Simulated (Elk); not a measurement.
**AgI: second-harmonic generation and kin**

Wanted: χ(2) of AgI below and across the gap. The cell comes from an older database entry, whose edges can differ from later determinations, mostly by under a per cent.

Program: Elk 11.2.3 (patched build). Level of theory: DFT, PBE, all-electron APW+lo, Dirac cores, scalar-relativistic bands, independent-particle optical response without local fields. Results are calculated unless marked as measured.

The database entry behind the starting cell differs from later determinations by our own check (about 0.3 % short), so it need not match the best structure at ambient conditions.

**1. Set-up**

Symmetry: F-43m, No. 216, cubic system. Conventional cell: a = 6.473 Å, b = 6.473 Å, c = 6.473 Å, α = 90.00°, β = 90.00°, γ = 90.00°. Nearest to I lie 4 Ag at 2.80 Å. Ag has 4 I at 2.80 Å nearest. Farther neighbours and most contacts between anions are not listed.

**2. Ground state**

First the ground state: is it a metal or has it a gap?

This step: DFT, PBE, all-electron APW+lo, Dirac cores, scalar-relativistic bands, ground state (Elk 11.2.3 (patched build)).

Contents of elk.in:

```
tasks
  0
  120

xctype
  20

nempty
  14

lorbcnd
  .true.

rgkmax
  7.0

swidth
  0.0018375

maxscl
  100

epsengy
  1e-05

sppath
  './'

avec
  0.000000000000 6.116098602351 6.116098602351
  6.116098602351 0.000000000000 6.116098602351
  6.116098602351 6.116098602351 0.000000000000

atoms
  2
  'I.in'
  1
  0.750000000000 0.750000000000 0.750000000000   0.000 0.000 0.000
  'Ag.in'
  1
  0.000000000000 0.000000000000 0.000000000000   0.000 0.000 0.000

ngridk
  9 9 9
```

Command:

```bash
> OMP_NUM_THREADS=4 elk
```

Numbers of over 12 decimals in the logs are rounded to 6 here.

Output:

```text
┌─────────────────────────┐
│ Elk code version 11.2.3 │
└─────────────────────────┘

All units are atomic (Hartree, Bohr, etc.)

┌─────────────────────────────────────────────────┐
│ Ground-state run starting from atomic densities │
└─────────────────────────────────────────────────┘

Lattice vectors :
   0.000000000       6.116098602       6.116098602
   6.116098602       0.000000000       6.116098602
   6.116098602       6.116098602       0.000000000

Reciprocal lattice vectors :
 -0.5136595823      0.5136595823      0.5136595823
[...]
interstitial                :    3.131035247
 muffin-tins (core leakage)
  species : 1 (I)
   atom 1                    :    50.96176168     (  0.1999055798E-03)
  species : 2 (Ag)
   atom 1                    :    45.90720308     ( -0.3322608286E-06)
 total in muffin-tins        :    96.86896475
 total calculated charge     :    99.99963879
 total charge                :    100.0000000
 error                       :   0.3612050117E-03

┌──────────────────────────────┐
│ Self-consistent loop stopped │
└──────────────────────────────┘

Warning : core states of species 1 leak from the muffin-tin :   0.1999055798E-03

Wrote STATE.OUT
[key lines of the parts left out:]
total energy                :     -12436.376156131
```

Run time: 16 s. Hardware: 4 threads of Arm Neoverse V2, shared host; peak memory 0.12 GiB; 56 s of CPU time.

This step gave:

* total energy: -12436 Ha
* Fermi energy: 3.131 eV
* DOS at the Fermi level: 5.87e-7 states/eV/cell
* gap on the k-mesh: 1.311 eV
* direct gap on the mesh: 1.311 eV

There is a gap, 1.31 eV on this mesh (points off the mesh can give less).

**3. Independent particles**

The spectrum is a sum over vertical transitions between filled and empty bands at the fixed density, so many empty bands are needed.

This step: DFT, PBE, all-electron APW+lo, Dirac cores, scalar-relativistic bands, independent-particle optical response without local fields (Elk 11.2.3 (patched build)).

elk.in, as its differences from that of step 2:

```diff
@@ -1,4 +1,6 @@
 tasks
-  0
-  120
+  121
+
+optcomp
+  1 1
 
@@ -17,9 +19,7 @@
 swidth
-  0.0018375
+  0.0036749
 
-maxscl
-  100
-
-epsengy
-  1e-05
+wplot
+  400 100 0
+  0.0 0.80849
```

Command:

```bash
> OMP_NUM_THREADS=4 elk
```

Output:

```text
┌─────────────────────────────────┐
│ Elk code version 11.2.3 started │
└─────────────────────────────────┘

Info(readinput): the functional depends on the density's gradient
 muffin-tin radial points multiplied by    2.00000
 (not where nrmtscf is given)

┌────────────────────┐
│ Current task : 121 │
└────────────────────┘

Info(findsymcrys): atomic basis shift (lattice) :
  0.2500000000      0.2500000000      0.2500000000
See GEOMETRY.OUT for new atomic positions

Info(dielectric):
 dielectric tensor written to EPSILON_ij.OUT
 optical conductivity written to SIGMA_ij.OUT
 for components
  i = 1, j = 1

┌──────────────────┐
│ Elk code stopped │
└──────────────────┘
```

Run time: 1.4 s. Hardware: 4 threads; peak memory 0.04 GiB.

This step gave:

| Item | Value |
| --- | --- |
| electronic dielectric constant ε∞, mean over x, y and z (by symmetry where fewer were run) | 5.707 |
| main peak of Im epsilon, first axis | 5.473 eV |

The Im ε, E ∥ x has structure finer than the step of the table below, so its rows give means over 0.5 eV, whole bins alone (the curve runs from 0 to 21.9 eV). Peaks (eV: height): 1.93: 2.32, 3.30: 3.83, 3.80: 4.92, 4.68: 4.69, 5.50: 9.40, 6.66: 9.10, 7.76: 6.34.

Values under the direct gap are tails of Lorentzian lines. Im ε, E ∥ x against photon energy; means over each step:

photon energy (eV), Im ε, E ∥ x and a bar:
```
      0.5       0.04 
      1.0       0.23 #
      1.5       0.59 ##
      2.0       1.35 #####
      2.5       1.41 #####
      3.0       2.32 #########
      3.5       3.02 ############
      4.0       3.88 ###############
      4.5       3.20 ############
      5.0       4.22 ################
      5.5       7.55 #############################
      6.0       6.20 ########################
      6.5       7.72 ##############################
      7.0       7.31 ############################
      7.5       5.82 #######################
      8.0       4.68 ##################
      8.5       3.08 ############
      9.0       2.15 ########
      9.5       2.66 ##########
     10.0       1.96 #######
     10.5       1.95 #######
     11.0       1.35 #####
     11.5       1.08 ####
     12.0       1.05 ####
     12.5       0.92 ###
     13.0       0.83 ###
     13.5       0.89 ###
     14.0       0.88 ###
     14.5       1.04 ####
     15.0       1.13 ####
     15.5       0.91 ###
     16.0       0.77 ###
     16.5       0.81 ###
     17.0       0.62 ##
     17.5       0.60 ##
     18.0       0.51 ##
     18.5       0.45 ##
     19.0       0.58 ##
     19.5       0.44 ##
     20.0       0.44 ##
     20.5       0.42 #
     21.0       0.40 #
     21.5       0.36 #
```

**4. Second-harmonic generation**

The second-order response, which needs sums over three bands.

This step: DFT, PBE, all-electron APW+lo, Dirac cores, scalar-relativistic bands, independent-particle second-harmonic generation (Elk 11.2.3 (patched build)).

elk.in, as its differences from that of step 3:

```diff
@@ -1,6 +1,6 @@
 tasks
-  121
+  125
 
 optcomp
-  1 1
+  1 2 3
 
@@ -19,7 +19,7 @@
 swidth
-  0.0036749
+  0.0018375
 
 wplot
-  400 100 0
-  0.0 0.80849
+  240 100 0
+  0.0 0.2205
```

Command:

```bash
> OMP_NUM_THREADS=4 elk
```

Output:

```text
┌─────────────────────────────────┐
│ Elk code version 11.2.3 started │
└─────────────────────────────────┘

Info(readinput): the functional depends on the density's gradient
 muffin-tin radial points multiplied by    2.00000
 (not where nrmtscf is given)

┌────────────────────┐
│ Current task : 125 │
└────────────────────┘

Info(findsymcrys): atomic basis shift (lattice) :
  0.2500000000      0.2500000000      0.2500000000
See GEOMETRY.OUT for new atomic positions

Info(nonlinopt):
 Following the convention in Phys. Rev. B 48, 11705 (1993) and
 Phys. Rev. B 53, 10751 (1996), the second-order response
 functions χ_II(-2ω;ω,ω), η_II(-2ω;ω,ω) and i/2ω σ_II(-2ω;ω,ω)
 were written to the files CHI_II_2WWW_abc.OUT,
 ETA_II_2WWW_abc.OUT and SIGMA_II_2WWW_abc.OUT, respectively

 The total second-order response function χ(-2ω;ω,ω) was
 written to the file CHI_2WWW_abc.OUT

 This was done for Cartesian components :
  a = 1, b = 2, c = 3

┌──────────────────┐
│ Elk code stopped │
└──────────────────┘
```

The job ended after 1.5 s (4 threads; peak memory 0.04 GiB).

Numbers from this step:

```
largest chi(2) component at low energy : 22.52 pm/V
largest chi(2) at a resonance          : 450.7 pm/V
```

|χ(2)(−2ω;ω,ω)|, xyz against pump photon energy:

```csv
pump photon energy (eV),"|χ(2)(−2ω;ω,ω)|, xyz (pm/V)"
0.25,23.4
0.50,27.3
0.75,28.7
1.00,30.2
1.25,36.9
1.50,57.6
1.75,45.6
2.00,76.7
2.25,57.1
2.50,68.3
2.75,161
3.00,181
3.25,127
3.50,195
3.75,28.6
4.00,169
4.25,78.1
4.50,64.5
4.75,52.6
5.00,114
5.25,32.5
5.50,38.0
5.75,30.6
```

**5. Summary of results**

* electronic dielectric constant ε∞, mean over x, y and z (by symmetry where fewer were run) (independent particles): 5.71
* main peak of Im epsilon, first axis: 5.47 eV
* largest chi(2) component at low energy (second-harmonic generation, xyz): 22.5 pm/V

**Reading.** The largest component at low energy is 22.5 pm/V; the highest resonance of the components run reaches 451 pm/V on the program's fine grid, a height that hangs on mesh and broadening. Excitons and phonon-assisted transitions are missing, and so are local fields; PBE gaps are as a rule too small, which pulls the onset down and ε∞ up. Spin-orbit coupling is left out although heavy atoms are present. The sum runs over mesh points, so small or evenly spaced maxima can still be ripples of the mesh. These are independent-particle sums without local fields or excitons, and a gap that is too small makes χ(2) too large.

[Machine, clock and banner lines and Python warnings are left out of the logs.]

[Logs are printed without paths, hosts, clocks, repeated set-up lines and the standing remarks that a program may print on its own settings, such as how far it seeks lower states.]

[Hosts, paths, dates, database ids (printed as entryN), source tags and the programs' standing remarks are cut or masked in the printed files.]
